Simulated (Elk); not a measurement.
## How all numerical settings together moves the magnetism of CrAgS2

Aim: see how far moments and order energies of CrAgS2 move with all numerical settings together, and what each rung costs.

Main program and level: Elk 11.2.3 (patched build); PBEsol; all-electron APW+lo, Dirac cores, scalar-relativistic bands.

The database entry behind the starting cell differs from later determinations by our own check (c about 0.3 % short), so it need not match the best structure at ambient conditions.

### Step 1. The structure

Symmetry: R3m, No. 160, trigonal system. The conventional cell has a = 3.497 Å, b = 3.497 Å, c = 20.481 Å, α = 90.00°, β = 90.00°, γ = 120.00°. Nearest to Cr lie 6 S at 2.39 to 2.45 Å. Nearest to Ag lie 4 S at 2.36 to 2.71 Å. Nearest to S lie 1 Ag at 2.36 Å and 3 Cr at 2.39 Å. S has 3 Cr at 2.45 Å and 3 Ag at 2.71 Å nearest. Farther neighbours and most contacts between anions are not listed.

### Step 2. Rung 1 (rgkmax 5, mesh 4×4×4), start ferro +

Several settings change at once from rung to rung, from a quick look to a careful run; the headings and inputs name them.

The last three numbers of an atom's line are a seed field in its sphere. It points against the wanted moment and shrinks by the factor reducebf each loop.

Contents of elk.in:

```
tasks
  0

xctype
  22

rgkmax
  5.0

nempty
  4

swidth
  0.003

reducebf
  0.6

epsengy
  1e-05

maxscl
  100

lmaxi
  3

lmaxapw
  6

lmaxo
  4

gmaxvr
  10.0

spinpol
  .true.

sppath
  './'

avec
  3.30456407413 1.90789095769 12.90116025282
  -3.30456407413 1.90789095769 12.90116025282
  0.00000000000 -3.81578191558 12.90116025282

atoms
  3
  'Cr.in'
  1
  0.0000000000 0.0000000000 0.0000000000   0.000000 0.000000 -0.450000
  'Ag.in'
  1
  0.1560000000 0.1560000000 0.1560000000   0.000000 0.000000 0.000000
  'S.in'
  2
  0.2713000000 0.2713000000 0.2713000000   0.000000 0.000000 0.000000
  0.7341000000 0.7341000000 0.7341000000   0.000000 0.000000 0.000000

ngridk
  4 4 4
```

Run with:

```sh
OMP_NUM_THREADS=2 elk
```

Numbers of over 12 decimals in the logs are rounded to 6 here.

What it wrote:

```text
Warning(init1): few empty states an atom for a second variation :    4.000000000
 they are its basis, with spin, DFT+U, afieldc (12 by default), in Hartree-Fock and RDMFT; 30 and more for pressures
Warning(gndstate): core states of species 3 leak from the muffin-tin :   0.2287459816E-03

--- INFO.OUT ---
┌─────────────────────────┐
│ Elk code version 11.2.3 │
└─────────────────────────┘

All units are atomic (Hartree, Bohr, etc.)

┌─────────────────────────────────────────────────┐
│ Ground-state run starting from atomic densities │
└─────────────────────────────────────────────────┘

Lattice vectors :
   3.304564074       1.907890958       12.90116025
  -3.304564074       1.907890958       12.90116025
   0.000000000      -3.815781916       12.90116025

Species : 1 (Cr)
 parameters loaded from : Cr.in
 name : chromium
 nuclear charge    :   -24.00000000
 electronic charge :    24.00000000
 atomic mass :    94783.09202
 muffin-tin radius :    2.400000000
 number of radial points in muffin-tin :    993
 inner part over the whole radius :   0.9857795597E-02
 number on inner part of muffin-tin    :    699
 approximate nuclear radius :   0.6987106690E-04
 number of mesh points to nuclear radius :    328
 atomic positions (lattice), magnetic fields (Cartesian) :
  1 :   0.00000000  0.00000000  0.00000000    0.00000000  0.00000000 -0.45000000

Species : 2 (Ag)
 parameters loaded from : Ag.in
 name : silver
 nuclear charge    :   -47.00000000
 electronic charge :    47.00000000
 atomic mass :    196631.6998
 muffin-tin radius :    2.390110305
 number of radial points in muffin-tin :   1193
 inner part over the whole radius :   0.9978085472E-02
 number on inner part of muffin-tin    :    848
 approximate nuclear radius :   0.8648227117E-04
 number of mesh points to nuclear radius :    427
 atomic positions (lattice), magnetic fields (Cartesian) :
  1 :   0.15600000  0.15600000  0.15600000    0.00000000  0.00000000  0.00000000

Species : 3 (S)
 parameters loaded from : S.in
 name : sulphur
 nuclear charge    :   -16.00000000
 electronic charge :    16.00000000
 atomic mass :    58450.91931
 muffin-tin radius :    2.022401027
 number of radial points in muffin-tin :    793
 inner part over the whole radius :   0.9951989688E-02
 number on inner part of muffin-tin    :    553
 approximate nuclear radius :   0.6195814986E-04
 number of mesh points to nuclear radius :    252
 atomic positions (lattice), magnetic fields (Cartesian) :
  1 :   0.27130000  0.27130000  0.27130000    0.00000000  0.00000000  0.00000000
  2 :   0.73410000  0.73410000  0.73410000    0.00000000  0.00000000  0.00000000

Total number of atoms per unit cell :    4
Total muffin-tin volume :    184.3967363
 ratio of muffin-tin to unit cell volume :   0.3778378688

Spin treatment :
 spin-polarised
 global magnetic field (Cartesian) :    0.000000000       0.000000000       0.000000000
 collinear magnetisation in z-direction

Number of Bravais lattice symmetries :   12
Number of crystal symmetries         :    6
Crystal has no inversion symmetry
Complex Hermitian eigensolver will be used

k-point grid :      4     4     4
k-point offset :    0.000000000       0.000000000       0.000000000
k-point set is reduced with full crystal symmetry group
Total number of k-points :       20

Muffin-tin radius times maximum |G+k| :    5.000000000
 using average radius
Maximum |G+k| for APW functions       :    2.263746282
Maximum (1/2)|G+k|²                   :    2.562273614
Maximum |G| for potential and density :    10.00000000
Constant for pseudocharge density :    6
 order of it for each species :   11  11  11
 order of it for pair densities of each species (exact exchange by exxq0 0: 11) :    4   4   4
Radial integration step length :    1

G-vector grid sizes :     45    45    45
Number of G-vectors :     8237

Maximum angular momentum used for
 APW functions            :    6
 outer part of muffin-tin :    4
 inner part of muffin-tin :    3

Number of empty states         :     16
Total number of valence states :     78
Total number of core states    :     58

Third-order local-orbitals added for an l without core states : T
Total number of local-orbitals :     51

Exchange-correlation functional :     22     0     0
 PBEsol, Phys. Rev. Lett. 100, 136406 (2008)
 gradient requirement :    1
 generalised gradient approximation (GGA)

Smearing type :    3
 Fermi-Dirac
Smearing width :   0.3000000000E-02
Effective electronic temperature (K) :    947.3250744

Mixing type :    3
 Broyden mixing, J. Phys. A: Math. Gen. 17, L317 (1984)

Kohn-Sham potential initialised from atomic data

┌──────────────────────────────┐
│ Self-consistent loop started │
└──────────────────────────────┘

┌─────────────────┐
│ Loop number : 1 │
└─────────────────┘

Energies :
 Fermi                       :     0.173835
 sum of occupied eigenvalues :     -4246.1607274943
 electron kinetic            :      7412.1284891315
 core electron kinetic       :      7098.6185611765
 Coulomb                     :     -14330.170226901
 Coulomb potential           :     -11355.186478727
 nuclear-nuclear             :     -846.47320593699
 electron-nuclear            :     -15634.774186260
 Hartree                     :      2151.0771652967
 Madelung                    :     -8652.5769875370
 xc potential                :     -303.02331628865
 xc effective B-field        :    -0.71649578314721E-01
 external B-field            :      0.000000
 exchange                    :     -238.18440298722
 correlation                 :     -5.532803
 electron entropic           :    -0.29653199018473E-02
 total energy                :     -7161.7619092059
 (external B-field energy excluded from total)

Density of states at Fermi energy :    105.9560390
 (states/Hartree/unit cell)

Estimated indirect band gap :   0.3778048657E-03
 from k-point 14 to k-point 3
Estimated direct band gap   :   0.3818635393E-02
 at k-point 16

Charges :
 core                        :    58.00000000
 valence                     :    45.00000000
 interstitial                :    7.803322748
 muffin-tins (core leakage)
  species : 1 (Cr)
   atom 1                    :    21.67308639     ( -0.2234871026E-06)
  species : 2 (Ag)
   atom 1                    :    45.04238234     ( -0.3151946153E-06)
  species : 3 (S)
   atom 1                    :    14.28461846     (  0.2340261370E-03)
   atom 2                    :    14.19659006     (  0.2334513087E-03)
 total in muffin-tins        :    95.19667725
 total calculated charge     :    102.9955433
 total charge                :    103.0000000
 error                       :   0.4456744187E-02

Moments :
 interstitial                :   0.2727957014
 muffin-tins
  species : 1 (Cr)
   atom 1                    :    1.853832231
  species : 2 (Ag)
   atom 1                    :   0.2194630410E-01
  species : 3 (S)
   atom 1                    :  -0.7348522350E-02
   atom 2                    :   0.3714621541E-02
 total in muffin-tins        :    1.872144635
 total moment                :    2.144940336

[... earlier loops left out ...]

┌──────────────────┐
│ Loop number : 22 │
└──────────────────┘

Energies :
 Fermi                       :     0.199769
 sum of occupied eigenvalues :     -4243.2369450096
 electron kinetic            :      7422.5627766569
 core electron kinetic       :      7098.3729611618
 Coulomb                     :     -14339.464273133
 Coulomb potential           :     -11344.873405279
 nuclear-nuclear             :     -846.47320593699
 electron-nuclear            :     -15663.765925916
 Hartree                     :      2170.7748587204
 Madelung                    :     -8667.0275704934
 xc potential                :     -320.76447567014
 xc effective B-field        :    -0.161841
 external B-field            :      0.000000
 exchange                    :     -239.13902135065
 correlation                 :     -5.538386
 electron entropic           :    -0.18425429899373E-03
 total energy                :     -7161.5790882597
 (external B-field energy excluded from total)

Density of states at Fermi energy :    3.789359823
 (states/Hartree/unit cell)

Estimated indirect band gap :   0.2131921751E-01
 from k-point 4 to k-point 8
Estimated direct band gap   :   0.2274936556E-01
 at k-point 12

Charges :
 core                        :    58.00000000
 valence                     :    45.00000000
 interstitial                :    7.209074972
 muffin-tins (core leakage)
  species : 1 (Cr)
   atom 1                    :    22.66565567     ( -0.2234880796E-06)
  species : 2 (Ag)
   atom 1                    :    45.30059277     ( -0.3154614134E-06)
  species : 3 (S)
   atom 1                    :    13.92908043     (  0.2287459816E-03)
   atom 2                    :    13.89559616     (  0.2279999256E-03)
 total in muffin-tins        :    95.79092503
 total calculated charge     :    102.9959641
 total charge                :    103.0000000
 error                       :   0.4035870835E-02

Moments :
 interstitial                :   0.2525574510
 muffin-tins
  species : 1 (Cr)
   atom 1                    :    2.819218435
  species : 2 (Ag)
   atom 1                    :   0.1007111092E-01
  species : 3 (S)
   atom 1                    :  -0.6199881352E-01
   atom 2                    :  -0.2398576401E-01
 total in muffin-tins        :    2.743304968
 total moment                :    2.995862419

┌──────────────────────────────┐
│ Self-consistent loop stopped │
└──────────────────────────────┘

Warning : core states of species 3 leak from the muffin-tin :   0.2287459816E-03

Wrote STATE.OUT
```

Wall time 55 s (2 threads of Arm Neoverse V2, shared host); peak memory 0.2 GiB.

Spin moment in the muffin-tin sphere by atom:

```tsv
atom	spin moment in the muffin-tin sphere (μB)
Cr1	2.82
Ag2	0.01
S3	-0.06
S4	-0.02
```

Read from the output:

```yaml
magnetization: 2.996 μB
final_state: ferromagnetic
```

After 22 cycles the largest moment stands at 2.82 μB.

### Step 3. Rung 2 (rgkmax 6, mesh 4×4×4), start ferro +

elk.in, as its differences from that of step 2:

```diff
@@ -7,6 +7,6 @@
 rgkmax
-  5.0
+  6.0
 
 nempty
-  4
+  6
 
@@ -31,6 +31,6 @@
 lmaxo
-  4
+  6
 
 gmaxvr
-  10.0
+  12.0
```

Run with:

```sh
OMP_NUM_THREADS=2 elk
```

What it wrote:

```text
Warning(init1): few empty states an atom for a second variation :    6.000000000
 they are its basis, with spin, DFT+U, afieldc (12 by default), in Hartree-Fock and RDMFT; 30 and more for pressures
Warning(gndstate): core states of species 3 leak from the muffin-tin :   0.2305698340E-03

--- INFO.OUT ---
┌─────────────────────────┐
│ Elk code version 11.2.3 │
└─────────────────────────┘

All units are atomic (Hartree, Bohr, etc.)

┌─────────────────────────────────────────────────┐
│ Ground-state run starting from atomic densities │
└─────────────────────────────────────────────────┘

Lattice vectors :
   3.304564074       1.907890958       12.90116025
  -3.304564074       1.907890958       12.90116025
   0.000000000      -3.815781916       12.90116025

Species : 1 (Cr)
 muffin-tin radius :    2.400000000
 atomic positions (lattice), magnetic fields (Cartesian) :
  1 :   0.00000000  0.00000000  0.00000000    0.00000000  0.00000000 -0.45000000

Species : 2 (Ag)
 muffin-tin radius :    2.390110305
 atomic positions (lattice), magnetic fields (Cartesian) :
  1 :   0.15600000  0.15600000  0.15600000    0.00000000  0.00000000  0.00000000

Species : 3 (S)
 muffin-tin radius :    2.022401027
 atomic positions (lattice), magnetic fields (Cartesian) :
  1 :   0.27130000  0.27130000  0.27130000    0.00000000  0.00000000  0.00000000
  2 :   0.73410000  0.73410000  0.73410000    0.00000000  0.00000000  0.00000000

Total number of atoms per unit cell :    4
Total muffin-tin volume :    184.3967363
 ratio of muffin-tin to unit cell volume :   0.3778378688

Spin treatment :
 spin-polarised
 global magnetic field (Cartesian) :    0.000000000       0.000000000       0.000000000
 collinear magnetisation in z-direction

[...]
nuclear-nuclear             :     -846.47321686693
 electron-nuclear            :     -15663.998596557
 Hartree                     :      2171.1015844053
 Madelung                    :     -8667.9670527010
 xc potential                :     -320.78586315363
 xc effective B-field        :    -0.164357
 external B-field            :      0.000000
 exchange                    :     -239.16061252836
 correlation                 :     -5.535748
 electron entropic           :    -0.11141504836966E-03
 total energy                :     -7161.7733759294
 (external B-field energy excluded from total)

Density of states at Fermi energy :    2.047027100
 (states/Hartree/unit cell)

Estimated indirect band gap :   0.2445258096E-01
 from k-point 4 to k-point 8
Estimated direct band gap   :   0.2944886565E-01
 at k-point 7

Charges :
 core                        :    58.00000000
 valence                     :    45.00000000
 interstitial                :    6.959651688
 muffin-tins (core leakage)
  species : 1 (Cr)
   atom 1                    :    22.71186986     ( -0.2234882661E-06)
  species : 2 (Ag)
   atom 1                    :    45.39207948     ( -0.3155113788E-06)
  species : 3 (S)
   atom 1                    :    13.98288309     (  0.2305698340E-03)
   atom 2                    :    13.95351588     (  0.2298788563E-03)
 total in muffin-tins        :    96.04034831
 total calculated charge     :    102.9981612
 total charge                :    103.0000000
 error                       :   0.1838763850E-02

Moments :
 interstitial                :   0.2280279559
 muffin-tins
  species : 1 (Cr)
   atom 1                    :    2.837696096
  species : 2 (Ag)
   atom 1                    :   0.1444130497E-01
  species : 3 (S)
   atom 1                    :  -0.5913371302E-01
   atom 2                    :  -0.2376623105E-01
 total in muffin-tins        :    2.769237457
 total moment                :    2.997265413

┌──────────────────────────────┐
│ Self-consistent loop stopped │
└──────────────────────────────┘

Warning : core states of species 3 leak from the muffin-tin :   0.2305698340E-03

Wrote STATE.OUT
```

Run time: 1.8 min. Hardware: 2 threads; peak memory 0.28 GiB; 3.5 min of CPU time.

Spin moment in the muffin-tin sphere by atom:

```tsv
atom	spin moment in the muffin-tin sphere (μB)
Cr1	2.84
Ag2	0.01
S3	-0.06
S4	-0.02
```

This step gave:

```
magnetization : 2.997 μB
final state   : ferromagnetic
```

The largest moment moves by +0.02 μB from rung 1, at 2.0 times its CPU time.

### Step 4. Rung 3 (rgkmax 7, mesh 6×6×6), start ferro +

elk.in, as its differences from that of step 3:

```diff
@@ -7,6 +7,6 @@
 rgkmax
-  6.0
+  7.0
 
 nempty
-  6
+  10
 
@@ -28,3 +28,3 @@
 lmaxapw
-  6
+  8
 
@@ -61,2 +61,2 @@
 ngridk
-  4 4 4
+  6 6 6
```

Run with:

```sh
OMP_NUM_THREADS=2 elk
```

What it wrote:

```text
Warning(init1): few empty states an atom for a second variation :    10.00000000
 they are its basis, with spin, DFT+U, afieldc (12 by default), in Hartree-Fock and RDMFT; 30 and more for pressures
Warning(gndstate): core states of species 3 leak from the muffin-tin :   0.2310518242E-03

--- INFO.OUT ---
┌─────────────────────────┐
│ Elk code version 11.2.3 │
└─────────────────────────┘

All units are atomic (Hartree, Bohr, etc.)

┌─────────────────────────────────────────────────┐
│ Ground-state run starting from atomic densities │
[...]
error                       :   0.2134162425E-02

Moments :
 interstitial                :   0.2169734666
 muffin-tins
  species : 1 (Cr)
   atom 1                    :    2.851992004
  species : 2 (Ag)
   atom 1                    :   0.1459744666E-01
  species : 3 (S)
   atom 1                    :  -0.6245191742E-01
   atom 2                    :  -0.2452017357E-01
 total in muffin-tins        :    2.779617360
 total moment                :    2.996590827

┌──────────────────────────────┐
│ Self-consistent loop stopped │
└──────────────────────────────┘

Warning : core states of species 3 leak from the muffin-tin :   0.2310518242E-03

Wrote STATE.OUT

[key lines of the parts left out:]
total energy                :     -7161.8251941777
```

The job ended after 7 min (2 threads; peak memory 0.29 GiB; 14 min of CPU time).

Read from the output:

```yaml
magnetization: 2.997 μB
final_state: ferromagnetic
largest_moment: 2.852 μB
```

The largest moment moves by +0.01 μB from rung 2, at 4.0 times its CPU time.

### Step 5. Rung 4 (rgkmax 8, mesh 8×8×8), start ferro +

elk.in, as its differences from that of step 4:

```diff
@@ -7,6 +7,6 @@
 rgkmax
-  7.0
+  8.0
 
 nempty
-  10
+  16
 
@@ -28,9 +28,9 @@
 lmaxapw
+  10
+
+lmaxo
   8
 
-lmaxo
-  6
-
 gmaxvr
-  12.0
+  16.0
 
@@ -61,2 +61,2 @@
 ngridk
-  6 6 6
+  8 8 8
```

Run with:

```sh
OMP_NUM_THREADS=2 elk
```

What it wrote:

```text
Warning(gndstate): core states of species 3 leak from the muffin-tin :   0.2312046393E-03

--- INFO.OUT ---
┌─────────────────────────┐
│ Elk code version 11.2.3 │
└─────────────────────────┘

All units are atomic (Hartree, Bohr, etc.)

┌─────────────────────────────────────────────────┐
│ Ground-state run starting from atomic densities │
└─────────────────────────────────────────────────┘

Lattice vectors :
   3.304564074       1.907890958       12.90116025
  -3.304564074       1.907890958       12.90116025
[...]
error                       :   0.4078639722E-03

Moments :
 interstitial                :   0.2111685612
 muffin-tins
  species : 1 (Cr)
   atom 1                    :    2.858508403
  species : 2 (Ag)
   atom 1                    :   0.1453071221E-01
  species : 3 (S)
   atom 1                    :  -0.6280479351E-01
   atom 2                    :  -0.2403023920E-01
 total in muffin-tins        :    2.786204083
 total moment                :    2.997372644

┌──────────────────────────────┐
│ Self-consistent loop stopped │
└──────────────────────────────┘

Warning : core states of species 3 leak from the muffin-tin :   0.2312046393E-03

Wrote STATE.OUT

[key lines of the parts left out:]
total energy                :     -7161.8362970733
```

Elapsed: 34 min, on 2 threads; peak memory 0.54 GiB; 67 min of CPU time.

Read from the output:

| Property | Result |
| --- | --- |
| magnetization | 2.997 μB |
| final state | ferromagnetic |
| largest moment | 2.859 μB |

The largest moment moves by +0.01 μB from rung 3, at 4.9 times its CPU time.

### Step 6. An attempt with other settings

An input with a fault is tried, to see how the program answers.

elk.in, as its differences from that of step 2:

```diff
@@ -7,6 +7,6 @@
 rgkmax
-  5.0
+  7.0
 
 nempty
-  4
+  0
 
@@ -22,3 +22,3 @@
 maxscl
-  100
+  60
 
@@ -26,11 +26,2 @@
   3
-
-lmaxapw
-  6
-
-lmaxo
-  4
-
-gmaxvr
-  10.0
 
@@ -61,2 +52,2 @@
 ngridk
-  4 4 4
+  8 8 8
```

Run with:

```sh
OMP_NUM_THREADS=2 elk
```

What it wrote:

```text
┌─────────────────────────────────┐
│ Elk code version 11.2.3 started │
└─────────────────────────────────┘

Error(readinput): nempty <= 0 :    0.000000000
```

Run time: 0.01 s. Hardware: 2 threads; peak memory 0.04 GiB.

The input was rejected at the start.

The fault put into the input: no empty states.

Spin-polarised states are built from the spinless ones, so without empty states the majority spin has nowhere to go; ten or more an atom are usual.

### Step 7. Side by side

Ladder, by row:

```tsv
rung	rgkmax	mesh	empty states an atom	state from the first start	moment, first (μB)	CPU time (s)
1	5	4x4x4	4	ferromagnetic	2.819	105.3
2	6	4x4x4	6	ferromagnetic	2.838	207.2
3	7	6x6x6	10	ferromagnetic	2.852	829.9
4	8	8x8x8	16	ferromagnetic	2.859	4045
```

### Step 8. Results

```json
{
  "range of the moment in the table, first start": "2.82 to 2.86 μB",
  "range of CPU time": "1.8 min to 67 min",
  "first rung from which all stay within 0.03 μB of the last": "2"
}
```

From rung 2 on the result stays within 0.021 μB of the last rung, inside the margin of 0.03 μB set for it, at 5.1 % of the last rung's cost. Only the parallel start was run, so no other order was compared. With a GGA and lmaxo under 10 this build's totals carry angular errors that reach some ten meV an atom in oxides, so smaller differences are in doubt.

[Logs and program files are shortened in this print: banners, set-up blocks, solver, clock and traceback lines can be left out without a mark of their own.]

[Logs are printed without paths, hosts, clocks, repeated set-up lines and the standing remarks that a program may print on its own settings, such as how far it seeks lower states.]

[Hosts, paths, dates, database ids (printed as entryN), source tags and the programs' standing remarks are cut or masked in the printed files.]

[Where a cell is said to come from a database of computed structures, the database is the Materials Project.]
